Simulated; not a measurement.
# Si3NiP4: what the settings do to the optical spectrum

How far do the settings move the optical read-outs of Si3NiP4?

Program: an electronic-structure code. Level of theory: DFT, PBEsol+U, plane-wave PAW, default files, scalar-relativistic, independent-particle optical response without local fields. Results are calculated unless marked as measured.

Most raw output is cut from this account.

**1. Set-up**

It takes space group I-42m (No. 121, tetragonal). Conventional cell: a = 5.160 Å, b = 5.160 Å, c = 10.350 Å, α = 90.00°, β = 90.00°, γ = 90.00°. Ni has 4 P at 2.16 Å nearest. Nearest to P lie 1 Ni at 2.16 Å and 3 Si at 2.24 to 2.28 Å. Nearest to Si lie 4 P at 2.28 Å. Nearest to Si lie 4 P at 2.24 Å. Farther neighbours are not listed.

**2. Spectrum**

With the density converged, the vertical transitions are summed over the zone.

input.yaml

```yaml
crystal:
  lattice:
    - [-2.5799, 2.5799, 5.175]
    - [2.5799, -2.5799, 5.175]
    - [2.5799, 2.5799, -5.175]
  atoms:
    - { symbol: Ni, position: [0.0, 0.0, 0.0] }
    - { symbol: P, position: [0.3614, 0.3614, 0.4856] }
    - { symbol: P, position: [0.1242, 0.6386, 0.0] }
    - { symbol: P, position: [0.8758, 0.8758, 0.5144] }
    - { symbol: P, position: [0.6386, 0.1242, 0.0] }
    - { symbol: Si, position: [0.75, 0.25, 0.5] }
    - { symbol: Si, position: [0.25, 0.75, 0.5] }
    - { symbol: Si, position: [0.5, 0.5, 0.0] }
kpoints:
  mp_grid: { grid: [6, 6, 6] }
scf:
  occupations: { method: gaussian, width: 0.02 }
hamiltonian:
  xc: pbesol
  pseudopotentials: { kind: paw }
  hubbard: [{ species: Ni, l: d, u_eff: 6.2 }]
output:
  optics:
    e_range: [0, 20]
    de: 0.05
    sigma: 0.1
    nscf_kmesh: { grid: [8, 8, 8] }
    bands: { spectra_wanted_up_to: 20 }
```

Run with:

```bash
dft run input.yaml --threads 8 --pin off --max-ram 16384MiB --backend cpu --events-out ev --progress --plain --runs-dir out
```

Elapsed: 93 s, on 8 threads of Arm Neoverse V1, shared host; peak memory 2.7 GiB.

This step gave:

* electronic dielectric constant ε∞, mean over x, y and z (by symmetry where fewer were run): 16.84
* absorption onset, first axis (α over 10⁴ cm⁻¹, or the direct gap if that lies higher): 0.8943 eV
* main peak of Im epsilon, first axis: 2.744 eV
* photocurrent from vertical transitions in a film 500 nm thick on a perfect mirror (two passes), AM1.5G, no front reflection, all carriers collected: 52.34 mA/cm²
* least direct gap on the mesh: 0.5873 eV
* bands summed: 86
* spectra valid up to: 23.22 eV
* program's estimate of the k-sum error in Im epsilon: 0.07 %
* electrons in the f-sum: 32.55

The Im ε has structure finer than the step of the table below, so its rows give means over 0.5 eV, whole bins alone (the curve runs from 0 to 20 eV). Peaks (eV: height): E ∥ x or y 2.75: 22.5, 4.05: 19.1; E ∥ z 3.10: 33.8, 4.90: 17.1.

Table of Im ε by photon energy; means over each step:

```
photon energy (eV)  E ∥ x or y   E ∥ z
               0.5      0.0734  0.0360
               1.0        1.14    1.10
               1.5        5.13    6.22
               2.0        9.06    10.6
               2.5        17.5    21.2
               3.0        20.2    31.0
               3.5        16.0    17.5
               4.0        17.6    9.56
               4.5        17.9    10.8
               5.0        16.1    16.1
               5.5        13.8    15.4
               6.0        10.5    12.7
               6.5        8.12    7.78
               7.0        5.91    5.67
               7.5        4.80    4.70
               8.0        3.85    3.86
               8.5        3.14    2.89
               9.0        2.42    2.15
               9.5        2.11    1.84
              10.0        1.74    1.62
              10.5        1.39    1.35
              11.0        1.09    1.20
              11.5        1.05    1.05
              12.0       0.957   0.919
              12.5       0.821   0.890
              13.0       0.714   0.818
              13.5       0.683   0.746
              14.0       0.585   0.644
              14.5       0.548   0.555
              15.0       0.508   0.517
              15.5       0.459   0.432
              16.0       0.427   0.398
              16.5       0.392   0.345
              17.0       0.337   0.315
              17.5       0.324   0.319
              18.0       0.287   0.287
              18.5       0.260   0.258
              19.0       0.236   0.230
              19.5       0.209   0.210
```

**3. Functional LDA**

Another local or semilocal functional on the same cell shows how much of the result is the choice of functional.

This step: DFT, LDA+U, plane-wave PAW, default files, scalar-relativistic, independent-particle optical response without local fields.

Changes to input.yaml since step 2:

```diff
@@ -19,3 +19,3 @@
 hamiltonian:
-  xc: pbesol
+  xc: lda
   pseudopotentials: { kind: paw }
```

Elapsed: 93 s, on 8 threads; peak memory 2.7 GiB; 11 min of CPU time.

Numbers from this step:

| Quantity | Value |
| --- | --- |
| electronic dielectric constant ε∞, mean over x, y and z (by symmetry where fewer were run) | 16.97 |
| absorption onset, first axis (α over 10⁴ cm⁻¹, or the direct gap if that lies higher) | 0.8918 eV |
| main peak of Im epsilon, first axis | 2.730 eV |
| photocurrent from vertical transitions in a film 500 nm thick on a perfect mirror (two passes), AM1.5G, no front reflection, all carriers collected | 52.53 mA/cm² |
| least direct gap on the mesh | 0.5843 eV |
| spectra valid up to | 23.12 eV |
| electrons in the f-sum | 32.41 |

The Im ε, E ∥ x or y has structure finer than the step of the table below, so its rows give means over 1 eV, whole bins alone (the curve runs from 0 to 20 eV). Peaks (eV: height): base run 2.8: 22.5, 4.0: 19.1; functional LDA 2.8: 22.4, 4.0: 19.3.

The runs together, line E ∥ x or y. Table of Im ε, E ∥ x or y by photon energy; means over each step:

```
photon energy (eV)  base run  functional LDA
                 1      1.36            1.43
                 2      9.83            10.2
                 3      19.2            19.2
                 4      17.4            17.5
                 5      16.3            16.2
                 6      10.7            10.5
                 7      6.01            5.92
                 8      3.91            3.87
                 9      2.50            2.49
                10      1.75            1.73
                11      1.14            1.13
                12     0.958           0.955
                13     0.727           0.725
                14     0.600           0.596
                15     0.504           0.503
                16     0.430           0.430
                17     0.346           0.345
                18     0.288           0.287
                19     0.236           0.235
```

ε∞ goes from 16.8 to 17.0, the least direct gap goes from 0.587 to 0.584 eV, the onset goes from 0.894 to 0.892 eV and the main peak goes from 2.74 to 2.73 eV, at about the same cost.

**4. No Hubbard U**

A Hubbard U on the d or f shell pushes filled and empty states of that shell apart.

This step: DFT, PBEsol, plane-wave PAW, default files, scalar-relativistic, independent-particle optical response without local fields.

Changes to input.yaml since step 3:

```diff
@@ -17,7 +17,6 @@
 scf:
-  occupations: { method: gaussian, width: 0.02 }
+  occupations: { method: fixed }
 hamiltonian:
-  xc: lda
+  xc: pbesol
   pseudopotentials: { kind: paw }
-  hubbard: [{ species: Ni, l: d, u_eff: 6.2 }]
 output:
```

It took 85 s on 8 threads; peak memory 2.5 GiB.

This step gave:

| Item | Value |
| --- | --- |
| electronic dielectric constant ε∞, mean over x, y and z (by symmetry where fewer were run) | 19.27 |
| absorption onset, first axis (α over 10⁴ cm⁻¹, or the direct gap if that lies higher) | 0.7528 eV |
| main peak of Im epsilon, first axis | 2.476 eV |
| photocurrent from vertical transitions in a film 500 nm thick on a perfect mirror (two passes), AM1.5G, no front reflection, all carriers collected | 58.42 mA/cm² |
| least direct gap on the mesh | 0.5035 eV |
| spectra valid up to | 23.00 eV |
| electrons in the f-sum | 32.49 |

The Im ε, E ∥ x or y has structure finer than the step of the table below, so its rows give means over 0.5 eV, whole bins alone (the curve runs from 0 to 20 eV). Peaks (eV: height): base run 2.75: 22.5, 4.05: 19.1; no Hubbard U 2.50: 25.3, 4.60: 18.3.

The runs together, line E ∥ x or y. Im ε, E ∥ x or y against photon energy; means over each step:

```
photon energy (eV)  base run  no Hubbard U
               0.5    0.0734         0.326
               1.0      1.14          2.70
               1.5      5.13          9.89
               2.0      9.06          13.3
               2.5      17.5          23.8
               3.0      20.2          18.1
               3.5      16.0          14.5
               4.0      17.6          14.0
               4.5      17.9          15.8
               5.0      16.1          17.2
               5.5      13.8          14.0
               6.0      10.5          11.0
               6.5      8.12          8.02
               7.0      5.91          6.14
               7.5      4.80          4.76
               8.0      3.85          3.79
               8.5      3.14          2.92
               9.0      2.42          2.37
               9.5      2.11          2.07
              10.0      1.74          1.66
              10.5      1.39          1.44
              11.0      1.09          1.22
              11.5      1.05          1.05
              12.0     0.957         0.945
              12.5     0.821         0.782
              13.0     0.714         0.706
              13.5     0.683         0.663
              14.0     0.585         0.579
              14.5     0.548         0.533
              15.0     0.508         0.490
              15.5     0.459         0.449
              16.0     0.427         0.409
              16.5     0.392         0.360
              17.0     0.337         0.318
              17.5     0.324         0.294
              18.0     0.287         0.267
              18.5     0.260         0.239
              19.0     0.236         0.211
              19.5     0.209         0.192
```

ε∞ goes from 16.8 to 19.3, the least direct gap goes from 0.587 to 0.504 eV, the onset goes from 0.894 to 0.753 eV and the main peak goes from 2.74 to 2.48 eV, at about the same cost.

**5. Norm-conserving files**

The geometry of step 2 again, with the potentials and the cutoff changed.

Another family of potentials for the same physics.

This step: DFT, PBEsol+U, plane waves, norm-conserving files, scalar-relativistic, independent-particle optical response without local fields.

Changes to input.yaml since step 4:

```diff
@@ -17,6 +17,7 @@
 scf:
-  occupations: { method: fixed }
+  occupations: { method: gaussian, width: 0.02 }
 hamiltonian:
   xc: pbesol
-  pseudopotentials: { kind: paw }
+  pseudopotentials: { kind: nc }
+  hubbard: [{ species: Ni, l: d, u_eff: 6.2 }]
 output:
```

The cutoff isn't typed and follows the default for these files.

Elapsed: 5.1 min, on 8 threads; peak memory 5.2 GiB.

Numbers from this step:

| Item | Value |
| --- | --- |
| electronic dielectric constant ε∞, mean over x, y and z (by symmetry where fewer were run) | 16.84 |
| absorption onset, first axis (α over 10⁴ cm⁻¹, or the direct gap if that lies higher) | 0.8912 eV |
| main peak of Im epsilon, first axis | 2.745 eV |
| photocurrent from vertical transitions in a film 500 nm thick on a perfect mirror (two passes), AM1.5G, no front reflection, all carriers collected | 52.43 mA/cm² |
| least direct gap on the mesh | 0.5832 eV |
| spectra valid up to | 23.24 eV |
| electrons in the f-sum | 32.61 |

The Im ε, E ∥ x or y has structure finer than the step of the table below, so its rows give means over 1 eV, whole bins alone (the curve runs from 0 to 20 eV). Peaks (eV: height): base run 2.8: 22.5, 4.0: 19.1; norm-conserving files 2.8: 22.4, 4.0: 19.3.

The runs together, line E ∥ x or y. The Im ε, E ∥ x or y by photon energy; means over each step:

```
photon energy (eV)  base run  norm-conserving files
                 1      1.36                   1.37
                 2      9.83                   9.81
                 3      19.2                   19.2
                 4      17.4                   17.4
                 5      16.3                   16.3
                 6      10.7                   10.6
                 7      6.01                   6.00
                 8      3.91                   3.92
                 9      2.50                   2.52
                10      1.75                   1.76
                11      1.14                   1.15
                12     0.958                  0.964
                13     0.727                  0.731
                14     0.600                  0.605
                15     0.504                  0.510
                16     0.430                  0.436
                17     0.346                  0.349
                18     0.288                  0.291
                19     0.236                  0.237
```

ε∞ stays at 16.8, the least direct gap goes from 0.587 to 0.583 eV, the onset goes from 0.894 to 0.891 eV and the main peak hardly moves (2.744 to 2.745 eV), at 3.3 times the base run's time.

**6. The ladder**

Times are for 8 threads of Arm Neoverse V1, shared host. Results by setting:

```
no.                    run  electronic dielectric constant ε∞, mean over x, y and z (by symmetry where fewer were run)  absorption onset, first axis (α over 10⁴ cm⁻¹, or the direct gap if that lies higher) (eV)  least direct gap on the mesh (eV)  main peak of Im epsilon, first axis (eV)     time  memory (GiB)
  1               spectrum                                                                                       16.84                                                                                      0.8943                             0.5873                                     2.744     93 s           2.7
  2         functional LDA                                                                                       16.97                                                                                      0.8918                             0.5843                                     2.730     93 s           2.7
  3           no Hubbard U                                                                                       19.27                                                                                      0.7528                             0.5035                                     2.476     85 s           2.5
  4  norm-conserving files                                                                                       16.84                                                                                      0.8912                             0.5832                                     2.745  5.1 min           5.2
```

**7. Outcome**

- electronic dielectric constant ε∞, mean over x, y and z (by symmetry where fewer were run) (independent particles): 16.8
- absorption onset, first axis (α over 10⁴ cm⁻¹, or the direct gap if that lies higher): 0.894 eV
- main peak of Im epsilon, first axis: 2.74 eV
- photocurrent from vertical transitions in a film 500 nm thick on a perfect mirror (two passes), AM1.5G, no front reflection, all carriers collected: 52.3 mA/cm²

In words: ε∞ moves most in “no Hubbard U” (+14 %). It changes by under 1 % in “functional LDA” and “norm-conserving files”. The absorption coefficient passes 10⁴ cm⁻¹ at 0.89 eV, in the infrared, so it absorbs across the visible. Across the runs of step 6 the electronic dielectric constant ε∞, mean over x, y and z (by symmetry where fewer were run) runs from 16.8 (norm-conserving files) to 19.3 (no Hubbard U), while the wall time spans a factor of 3.6. Excitons and phonon-assisted transitions are missing, and so are local fields. In the base run ε includes the program's bounded estimate of what the bands above those summed add. The run has no spin polarisation. A start with parallel moments lost them; other magnetic orders weren't tried.

[Logs are printed without paths, hosts, clocks, repeated set-up lines and the standing remarks that a program may print on its own settings, such as how far it seeks lower states.]

[Hosts, paths, dates, database ids (printed as entryN), source tags and the programs' standing remarks are cut or masked in the printed files.]
